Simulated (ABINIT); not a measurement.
# Beyond one shot: H6PbCNCl3 (Pm), part 2 of 3

Wanted: G0W0 and self-consistent gaps of H6PbCNCl3 (Pm), with the cost of the cycles.

ABINIT 10.8.3; PBEsol and many-body steps on it, plane waves. Known limits of the many-body steps: not at the basis limit; no spin-orbit coupling; coarse k mesh.

So far. Step 5 (evGW0, cycle 1): Against G0W0 in ABINIT (2×2×2 mesh, 167 bands, screening to 103.4 eV, Godby-Needs plasmon pole), the gap moves by +0.369 eV. This first cycle still uses the starting levels; it takes the full correction, at all points of the mesh, and its linearised value is 4.076 eV. Step 6 (evGW0, cycle 2): Against the cycle before, the gap moves by −0.157 eV.

**7. evGW0, cycle 3**

Level of this step: evGW0 on PBEsol, plane waves, norm-conserving pseudopotentials (ABINIT).

run.abi

```
acell 3*1.0 Angstrom
rprim 
  5.752832000000 0.000000000000 0.000000000000
  0.000000000000 5.764671000000 0.000000000000
  -0.002604000000 0.000000000000 5.855201000000
ntypat 5
znucl 1 82 6 7 17
natom 12
typat 1 1 1 1 1 1 2 3 4 5 5 5
xred 
  0.879476000000 0.500000000000 0.790423000000
  0.813252000000 0.344072000000 0.047387000000
  0.813252000000 0.655928000000 0.047387000000
  0.229661000000 0.354316000000 0.978538000000
  0.229661000000 0.645684000000 0.978538000000
  0.170957000000 0.500000000000 0.216412000000
  0.473988000000 0.000000000000 0.483874000000
  0.894268000000 0.500000000000 0.976848000000
  0.144932000000 0.500000000000 0.040731000000
  0.427891000000 0.000000000000 0.975558000000
  0.429192000000 0.500000000000 0.520036000000
  0.971826000000 0.000000000000 0.439660000000
pp_dirpath "pseudos"
pseudos "H.upf, Pb.upf, C.upf, N.upf, Cl.upf"
ecut 37
ngkpt 2 2 2
nshiftk 1
shiftk 0 0 0
kptopt 1
chksymbreak 0
istwfk *1
occopt 1
irdwfk 1
optdriver 4
nband 167
gwcalctyp 10
ecutsigx 37
symsigma 1
nkptgw 8
kptgw 
  0.0000000000 0.0000000000 0.0000000000
  0.5000000000 0.0000000000 0.0000000000
  0.0000000000 0.5000000000 0.0000000000
  0.5000000000 0.5000000000 0.0000000000
  0.0000000000 0.0000000000 0.5000000000
  0.5000000000 0.0000000000 0.5000000000
  0.0000000000 0.5000000000 0.5000000000
  0.5000000000 0.5000000000 0.5000000000
bdgw 
  15 36
  15 36
  15 36
  15 36
  15 36
  15 36
  15 36
  15 36
ecuteps 3.8
irdscr 1
ppmodel 1
irdqps 1
indata_prefix "in"
outdata_prefix "out"
tmpdata_prefix "tmp"
```

Command:

```bash
$ OMP_NUM_THREADS=1 mpirun -n 8 abinit run.abi > log
```

What it wrote:

```text
.Version 10.8.3 of ABINIT. v10.8.2 released Aug 2026.

 Symmetries : space group Pm (#  6); Bravais mP (primitive monocl.)
[... echo of the input left out ...]
== DATASET  1 ==================================================================
-   mpi_nproc: 8, omp_nthreads: 1 (-1 if OMP is not activated)

--- !DatasetInfo
iteration_state: {dtset: 1, }
dimensions: {natom: 12, nkpt: 8, mband: 167, nsppol: 1, nspinor: 1, nspden: 1, mpw: 14134, }
cutoff_energies: {ecut:  37.0, pawecutdg:  -1.0, }
[...]
.  kptgw no:  3; Maximum DeltaE = (  -0.004   0.000) for band index: 19
[...]
.  kptgw no:  7; Maximum DeltaE = (  -0.006  -0.001) for band index: 18
.  kptgw no:  8; Maximum DeltaE = (  -0.003   0.000) for band index: 20

== END DATASET(S) ==============================================================
================================================================================

 -outvars: echo values of variables after computation  --------
           etotal      0.0000000000E+00
            nband         167
             nkpt           8
          spgroup           6
 [... the other variables as echoed above ...]

 Calculation completed.
```

It took 5.4 min on 8 MPI ranks of AMD EPYC 7B13 (Zen 3), shared host; peak memory 8.2 GiB.

Numbers from this step:

- quasiparticle gap on the mesh: 4.299 eV
- gap of the density functional on the mesh: 2.463 eV
- k of the valence top: 0.5, 0.5, 0.5
- k of the conduction bottom: 0.5, 0.5, 0.5
- least direct quasiparticle gap on the computed points: 4.299 eV

Against the cycle before, the gap moves by +0.011 eV.

**8. evGW0, cycle 4**

run.abi is that of step 7.

What it wrote:

```text
.Version 10.8.3 of ABINIT. v10.8.2 released Aug 2026.

 Symmetries : space group Pm (#  6); Bravais mP (primitive monocl.)
[... echo of the input left out ...]
== DATASET  1 ==================================================================
-   mpi_nproc: 8, omp_nthreads: 1 (-1 if OMP is not activated)

--- !DatasetInfo
iteration_state: {dtset: 1, }
dimensions: {natom: 12, nkpt: 8, mband: 167, nsppol: 1, nspinor: 1, nspden: 1, mpw: 14134, }
cutoff_energies: {ecut:  37.0, pawecutdg:  -1.0, }
[...]
.  kptgw no:  3; Maximum DeltaE = (  -0.002   0.000) for band index:  4
[...]
.  kptgw no:  7; Maximum DeltaE = (   0.003  -0.000) for band index:  3
.  kptgw no:  8; Maximum DeltaE = (   0.000   0.000) for band index:  1

== END DATASET(S) ==============================================================
================================================================================

 -outvars: echo values of variables after computation  --------
           etotal      0.0000000000E+00
            nband         167
             nkpt           8
          spgroup           6
 [... the other variables as echoed above ...]

 Calculation completed.
```

Elapsed: 5.4 min, on 8 MPI ranks; peak memory 8.2 GiB; 43 min of CPU time.

Numbers from this step:

```
quasiparticle gap on the mesh                         : 4.298 eV
gap of the density functional on the mesh             : 2.463 eV
k of the valence top                                  : 0.5, 0.5, 0.5
k of the conduction bottom                            : 0.5, 0.5, 0.5
least direct quasiparticle gap on the computed points : 4.298 eV
```

Against the cycle before, the gap moves by −0.001 eV.

**9. Screening, 2×2×2 mesh, 167 bands, screening to 103.4 eV**

This step: RPA screening on PBEsol, plane waves, norm-conserving pseudopotentials.

Changes to run.abi since step 8:

```diff
@@ -33,30 +33,13 @@
 irdwfk 1
-optdriver 4
+optdriver 3
 nband 167
+ecuteps 3.8
+inclvkb 2
+awtr 1
+symchi 1
 gwcalctyp 10
-ecutsigx 37
-symsigma 1
-nkptgw 8
-kptgw 
-  0.0000000000 0.0000000000 0.0000000000
-  0.5000000000 0.0000000000 0.0000000000
-  0.0000000000 0.5000000000 0.0000000000
-  0.5000000000 0.5000000000 0.0000000000
-  0.0000000000 0.0000000000 0.5000000000
-  0.5000000000 0.0000000000 0.5000000000
-  0.0000000000 0.5000000000 0.5000000000
-  0.5000000000 0.5000000000 0.5000000000
-bdgw 
-  15 36
-  15 36
-  15 36
-  15 36
-  15 36
-  15 36
-  15 36
-  15 36
-ecuteps 3.8
-irdscr 1
-ppmodel 1
-irdqps 1
+mbpt_sciss 2.065 eV
+nqptdm 1
+qptdm 
+  0 0 0
 indata_prefix "in"
```

What it wrote:

```text
.Version 10.8.3 of ABINIT. v10.8.2 released Aug 2026.

 Symmetries : space group Pm (#  6); Bravais mP (primitive monocl.)
[... echo of the input left out ...]
== DATASET  1 ==================================================================
-   mpi_nproc: 8, omp_nthreads: 1 (-1 if OMP is not activated)

--- !DatasetInfo
iteration_state: {dtset: 1, }
dimensions: {natom: 12, nkpt: 8, mband: 167, nsppol: 1, nspinor: 1, nspden: 1, mpw: 14134, }
cutoff_energies: {ecut:  37.0, pawecutdg:  -1.0, }
electrons: {nelect:   5.80000000E+01, charge:   0.00000000E+00, occopt:   1.00000000E+00, tsmear:   1.00000000E-02, }

 SCREENING: Calculation of the susceptibility and dielectric matrices

 Based on a program developped by R.W. Godby, V. Olevano, G. Onida, and L. Reining.
 Incorporated in ABINIT by V. Olevano, G.-M. Rignanese, and M. Torrent.
.Using double precision arithmetic ; gwpc =  8

[... cell and pseudopotentials left out ...]
--------------------------------------------------------------------------------

 ==== K-mesh for the wavefunctions ====
 Number of points in the irreducible wedge :     8
[... list of points left out ...]
 Together with  2 symmetry operations and time-reversal symmetry
 yields     8 points in the full Brillouin Zone.

 ==== Q-mesh for the screening function ====
 Number of points in the irreducible wedge :     8
[... list of points left out ...]
 Together with  2 symmetry operations and time-reversal symmetry
 yields     8 points in the full Brillouin Zone.

 setmesh: FFT mesh size selected  =    40x   40x   40
          total number of points  =        64000

 vcoul_init : cutoff-mode = AUXILIARY_FUNCTION
 q-points for optical limit:   1
     1)      0.000010    0.000020    0.000030

 Dielectric matrix will be calculated only for some
 selected q points provided by the user through the input variables
 nqptdm and qptdm

- screening: taking advantage of time-reversal symmetry
- Maximum band index for partially occupied states nbvw = 29
- Remaining bands to be divided among processors   nbcw = 138
- Number of bands treated by each node ~17

 rdqps: reading QP wavefunctions of the previous step
        looking for file in_QPS
 file not found, 1st iteration initialized with KS eigenelements

 screening : performing a first self-consistency
 update of the energies in W by a scissor operator
 applying a scissor operator of [eV] :   2.065

 Number of electrons calculated from density =   58.0000; Expected =   58.0000
 average of density, n =  0.044262
 r_s =    1.7537
 omega_plasma =   20.2942 [eV]

 calculating chi0 at frequencies [eV] :
  1    0.000000E+00    0.000000E+00
  2    0.000000E+00    2.029422E+01

--------------------------------------------------------------------------------
  q-point number  1        q = ( 0.000000, 0.000000, 0.000000) [r.l.u.]
--------------------------------------------------------------------------------
[... chi0 elements left out ...]
 For q-point:  0.000010 0.000020 0.000030
  dielectric constant =   3.7456
  dielectric constant without local fields =   4.2087

  Average fulfillment of the sum rule on Im[epsilon] for q-point    1 :     66.10  [%]
[... wings left out ...]
== END DATASET(S) ==============================================================
================================================================================

 -outvars: echo values of variables after computation  --------
           etotal      0.0000000000E+00
            nband         167
             nkpt           8
          spgroup           6
 [... the other variables as echoed above ...]

 Calculation completed.
```

It took 69 s on 8 MPI ranks; peak memory 5.4 GiB; 9.1 min of CPU time.

This step gave:

```yaml
eps_infinity_with_local_fields_on_this_mesh_along_the_program_s_q_direction: 3.746
the_same_without_local_fields: 4.209
plasma_frequency: 20.29 eV
plane_waves_in_the_screening_matrix: 461
```

This screening uses the functional's bands under a rigid shift, the mean opening of the cycle before.

**10. Screening, 2×2×2 mesh, 167 bands, screening to 103.4 eV**

This step: RPA screening on PBEsol from quasiparticle energies, plane waves, norm-conserving pseudopotentials.

Changes to run.abi since step 9:

```diff
@@ -39,7 +39,13 @@
 symchi 1
+irdqps 1
 gwcalctyp 10
-mbpt_sciss 2.065 eV
-nqptdm 1
+nqptdm 7
 qptdm 
-  0 0 0
+  0.5000000000 0.0000000000 0.0000000000
+  0.0000000000 0.5000000000 0.0000000000
+  0.5000000000 0.5000000000 0.0000000000
+  0.0000000000 0.0000000000 0.5000000000
+  0.5000000000 0.0000000000 0.5000000000
+  0.0000000000 0.5000000000 0.5000000000
+  0.5000000000 0.5000000000 0.5000000000
 indata_prefix "in"
```

mrgscr.stdin

```
2
merged
q0_SCR
out_SCR
1
```

Command:

```bash
$ OMP_NUM_THREADS=1 mpirun -n 8 abinit run.abi > log; mrgscr < mrgscr.stdin
```

What it wrote:

```text
.Version 10.8.3 of ABINIT. v10.8.2 released Aug 2026.

 Symmetries : space group Pm (#  6); Bravais mP (primitive monocl.)
[... echo of the input left out ...]
== DATASET  1 ==================================================================
-   mpi_nproc: 8, omp_nthreads: 1 (-1 if OMP is not activated)

--- !DatasetInfo
iteration_state: {dtset: 1, }
dimensions: {natom: 12, nkpt: 8, mband: 167, nsppol: 1, nspinor: 1, nspden: 1, mpw: 14134, }
cutoff_energies: {ecut:  37.0, pawecutdg:  -1.0, }
[...]
q-point number  1        q = ( 0.500000, 0.000000, 0.000000) [r.l.u.]
--------------------------------------------------------------------------------
[... chi0 elements left out ...]
  Average fulfillment of the sum rule on Im[epsilon] for q-point    2 :     71.66  [%]

--------------------------------------------------------------------------------
  q-point number  2        q = ( 0.000000, 0.500000, 0.000000) [r.l.u.]
--------------------------------------------------------------------------------
[... chi0 elements left out ...]
  Average fulfillment of the sum rule on Im[epsilon] for q-point    3 :     71.79  [%]

 [... 5 further q-points ...]
```

Run time: 69 s. Hardware: 8 MPI ranks; peak memory 4.2 GiB.

This step gave:

```yaml
plasma_frequency: 20.29 eV
plane_waves_in_the_screening_matrix: 461
```

This screening reads the quasiparticle levels of the cycle before.

**11. evGW, cycle 1**

This step: evGW on PBEsol, plane waves, norm-conserving pseudopotentials.

Changes to run.abi since step 10:

```diff
@@ -33,12 +33,10 @@
 irdwfk 1
-optdriver 3
+optdriver 4
 nband 167
-ecuteps 3.8
-inclvkb 2
-awtr 1
-symchi 1
-irdqps 1
 gwcalctyp 10
-nqptdm 7
-qptdm 
+ecutsigx 37
+symsigma 1
+nkptgw 8
+kptgw 
+  0.0000000000 0.0000000000 0.0000000000
   0.5000000000 0.0000000000 0.0000000000
@@ -50,2 +48,15 @@
   0.5000000000 0.5000000000 0.5000000000
+bdgw 
+  15 36
+  15 36
+  15 36
+  15 36
+  15 36
+  15 36
+  15 36
+  15 36
+ecuteps 3.8
+irdscr 1
+ppmodel 1
+irdqps 1
 indata_prefix "in"
```

Command:

```bash
$ OMP_NUM_THREADS=1 mpirun -n 8 abinit run.abi > log
```

What it wrote:

```text
.Version 10.8.3 of ABINIT. v10.8.2 released Aug 2026.

 Symmetries : space group Pm (#  6); Bravais mP (primitive monocl.)
[... echo of the input left out ...]
== DATASET  1 ==================================================================
-   mpi_nproc: 8, omp_nthreads: 1 (-1 if OMP is not activated)

--- !DatasetInfo
iteration_state: {dtset: 1, }
dimensions: {natom: 12, nkpt: 8, mband: 167, nsppol: 1, nspinor: 1, nspden: 1, mpw: 14134, }
cutoff_energies: {ecut:  37.0, pawecutdg:  -1.0, }
[...]
.  kptgw no:  3; Maximum DeltaE = (  -0.236  -0.000) for band index:  4
[...]
.  kptgw no:  7; Maximum DeltaE = (  -0.233  -0.000) for band index:  3
.  kptgw no:  8; Maximum DeltaE = (  -0.237   0.000) for band index:  3

== END DATASET(S) ==============================================================
================================================================================

 -outvars: echo values of variables after computation  --------
           etotal      0.0000000000E+00
            nband         167
             nkpt           8
          spgroup           6
 [... the other variables as echoed above ...]

 Calculation completed.
```

The job ended after 5.4 min (8 MPI ranks; peak memory 8.2 GiB; 43 min of CPU time).

Numbers from this step:

```yaml
quasiparticle_gap_on_the_mesh: 4.725 eV
gap_of_the_density_functional_on_the_mesh: 2.463 eV
k_of_the_valence_top: 0.5, 0.5, 0.5
k_of_the_conduction_bottom: 0.5, 0.5, 0.5
least_direct_quasiparticle_gap_on_the_computed_points: 4.725 eV
```

Against G0W0 in ABINIT (2×2×2 mesh, 167 bands, screening to 103.4 eV, Godby-Needs plasmon pole), the gap moves by +0.649 eV.

**12. Screening, 2×2×2 mesh, 167 bands, screening to 103.4 eV**

This step: RPA screening on PBEsol, plane waves, norm-conserving pseudopotentials.

Changes to run.abi since step 11:

```diff
@@ -33,30 +33,13 @@
 irdwfk 1
-optdriver 4
+optdriver 3
 nband 167
+ecuteps 3.8
+inclvkb 2
+awtr 1
+symchi 1
 gwcalctyp 10
-ecutsigx 37
-symsigma 1
-nkptgw 8
-kptgw 
-  0.0000000000 0.0000000000 0.0000000000
-  0.5000000000 0.0000000000 0.0000000000
-  0.0000000000 0.5000000000 0.0000000000
-  0.5000000000 0.5000000000 0.0000000000
-  0.0000000000 0.0000000000 0.5000000000
-  0.5000000000 0.0000000000 0.5000000000
-  0.0000000000 0.5000000000 0.5000000000
-  0.5000000000 0.5000000000 0.5000000000
-bdgw 
-  15 36
-  15 36
-  15 36
-  15 36
-  15 36
-  15 36
-  15 36
-  15 36
-ecuteps 3.8
-irdscr 1
-ppmodel 1
-irdqps 1
+mbpt_sciss 2.530 eV
+nqptdm 1
+qptdm 
+  0 0 0
 indata_prefix "in"
```

What it wrote:

```text
.Version 10.8.3 of ABINIT. v10.8.2 released Aug 2026.

 Symmetries : space group Pm (#  6); Bravais mP (primitive monocl.)
[... echo of the input left out ...]
== DATASET  1 ==================================================================
-   mpi_nproc: 8, omp_nthreads: 1 (-1 if OMP is not activated)

--- !DatasetInfo
iteration_state: {dtset: 1, }
dimensions: {natom: 12, nkpt: 8, mband: 167, nsppol: 1, nspinor: 1, nspden: 1, mpw: 14134, }
cutoff_energies: {ecut:  37.0, pawecutdg:  -1.0, }
[...]
[... chi0 elements left out ...]
 For q-point:  0.000010 0.000020 0.000030
  dielectric constant =   3.5875
  dielectric constant without local fields =   4.0183

  Average fulfillment of the sum rule on Im[epsilon] for q-point    1 :     67.33  [%]
[... wings left out ...]
== END DATASET(S) ==============================================================
================================================================================

 -outvars: echo values of variables after computation  --------
           etotal      0.0000000000E+00
            nband         167
             nkpt           8
          spgroup           6
 [... the other variables as echoed above ...]

 Calculation completed.
```

Wall time 1.7 min (8 MPI ranks); peak memory 5.2 GiB; 13 min of CPU time.

Numbers from this step:

| Item | Value |
| --- | --- |
| ε∞ with local fields, on this mesh, along the program's q direction | 3.587 |
| the same without local fields | 4.018 |
| plasma frequency | 20.29 eV |
| plane waves in the screening matrix | 461 |

This screening uses the functional's bands under a rigid shift, the mean opening of the cycle before.

**13. Screening, 2×2×2 mesh, 167 bands, screening to 103.4 eV**

This step: RPA screening on PBEsol from quasiparticle energies, plane waves, norm-conserving pseudopotentials.

Changes to run.abi since step 12:

```diff
@@ -39,7 +39,13 @@
 symchi 1
+irdqps 1
 gwcalctyp 10
-mbpt_sciss 2.530 eV
-nqptdm 1
+nqptdm 7
 qptdm 
-  0 0 0
+  0.5000000000 0.0000000000 0.0000000000
+  0.0000000000 0.5000000000 0.0000000000
+  0.5000000000 0.5000000000 0.0000000000
+  0.0000000000 0.0000000000 0.5000000000
+  0.5000000000 0.0000000000 0.5000000000
+  0.0000000000 0.5000000000 0.5000000000
+  0.5000000000 0.5000000000 0.5000000000
 indata_prefix "in"
```

mrgscr.stdin is that of step 10.

Command:

```bash
$ OMP_NUM_THREADS=1 mpirun -n 8 abinit run.abi > log; mrgscr < mrgscr.stdin
```

What it wrote:

```text
.Version 10.8.3 of ABINIT. v10.8.2 released Aug 2026.

 Symmetries : space group Pm (#  6); Bravais mP (primitive monocl.)
[... echo of the input left out ...]
== DATASET  1 ==================================================================
-   mpi_nproc: 8, omp_nthreads: 1 (-1 if OMP is not activated)

--- !DatasetInfo
iteration_state: {dtset: 1, }
dimensions: {natom: 12, nkpt: 8, mband: 167, nsppol: 1, nspinor: 1, nspden: 1, mpw: 14134, }
cutoff_energies: {ecut:  37.0, pawecutdg:  -1.0, }
[...]
q-point number  1        q = ( 0.500000, 0.000000, 0.000000) [r.l.u.]
--------------------------------------------------------------------------------
[... chi0 elements left out ...]
  Average fulfillment of the sum rule on Im[epsilon] for q-point    2 :     72.67  [%]

--------------------------------------------------------------------------------
  q-point number  2        q = ( 0.000000, 0.500000, 0.000000) [r.l.u.]
--------------------------------------------------------------------------------
[... chi0 elements left out ...]
  Average fulfillment of the sum rule on Im[epsilon] for q-point    3 :     72.81  [%]

 [... 5 further q-points ...]
```

Run time: 54 s. Hardware: 8 MPI ranks; peak memory 4.2 GiB; 7.2 min of CPU time.

Numbers from this step:

| Property | Result |
| --- | --- |
| plasma frequency | 20.29 eV |
| plane waves in the screening matrix | 461 |

This screening reads the quasiparticle levels of the cycle before.

**14. evGW, cycle 2**

This step: evGW on PBEsol, plane waves, norm-conserving pseudopotentials.

Changes to run.abi since step 13:

```diff
@@ -33,12 +33,10 @@
 irdwfk 1
-optdriver 3
+optdriver 4
 nband 167
-ecuteps 3.8
-inclvkb 2
-awtr 1
-symchi 1
-irdqps 1
 gwcalctyp 10
-nqptdm 7
-qptdm 
+ecutsigx 37
+symsigma 1
+nkptgw 8
+kptgw 
+  0.0000000000 0.0000000000 0.0000000000
   0.5000000000 0.0000000000 0.0000000000
@@ -50,2 +48,15 @@
   0.5000000000 0.5000000000 0.5000000000
+bdgw 
+  15 36
+  15 36
+  15 36
+  15 36
+  15 36
+  15 36
+  15 36
+  15 36
+ecuteps 3.8
+irdscr 1
+ppmodel 1
+irdqps 1
 indata_prefix "in"
```

Command:

```bash
$ OMP_NUM_THREADS=1 mpirun -n 8 abinit run.abi > log
```

What it wrote:

```text
.Version 10.8.3 of ABINIT. v10.8.2 released Aug 2026.

 Symmetries : space group Pm (#  6); Bravais mP (primitive monocl.)
[... echo of the input left out ...]
== DATASET  1 ==================================================================
-   mpi_nproc: 8, omp_nthreads: 1 (-1 if OMP is not activated)

--- !DatasetInfo
iteration_state: {dtset: 1, }
dimensions: {natom: 12, nkpt: 8, mband: 167, nsppol: 1, nspinor: 1, nspden: 1, mpw: 14134, }
cutoff_energies: {ecut:  37.0, pawecutdg:  -1.0, }
[...]
.  kptgw no:  3; Maximum DeltaE = (  -0.031  -0.000) for band index:  4
[...]
.  kptgw no:  7; Maximum DeltaE = (  -0.029   0.000) for band index:  3
.  kptgw no:  8; Maximum DeltaE = (   0.020   0.000) for band index: 11

== END DATASET(S) ==============================================================
================================================================================

 -outvars: echo values of variables after computation  --------
           etotal      0.0000000000E+00
            nband         167
             nkpt           8
          spgroup           6
 [... the other variables as echoed above ...]

 Calculation completed.
```

It took 5.4 min on 8 MPI ranks; peak memory 8.2 GiB; 43 min of CPU time.

This step gave:

| Item | Value |
| --- | --- |
| quasiparticle gap on the mesh | 4.773 eV |
| gap of the density functional on the mesh | 2.463 eV |
| k of the valence top | 0.5, 0.5, 0.5 |
| k of the conduction bottom | 0.5, 0.5, 0.5 |
| least direct quasiparticle gap on the computed points | 4.773 eV |

Against the cycle before, the gap moves by +0.048 eV.

[end of part 2 of 3]

[Paths, hosts, dates, memory and timing lines, banners, echoed tables and standing remarks are left out of the program output.]

[Logs are printed without paths, hosts, clocks, repeated set-up lines and the standing remarks that a program may print on its own settings, such as how far it seeks lower states.]

[Runs of the session that timed out or met a known fault of the program may be left out.]

[Hosts, paths, dates, database ids (printed as entryN), source tags and the programs' standing remarks are cut or masked in the printed files.]

[G0W0 gaps are taken among the corrected bands and points alone; a level outside them can change the order at an edge.]

[Where the unnamed code stands beside ABINIT at settings called matched, ABINIT's density can come from a denser mesh and the files from another edition; pairs whose starting gaps differed by over 0.03 eV were left out, so agreement reads better than it is.]
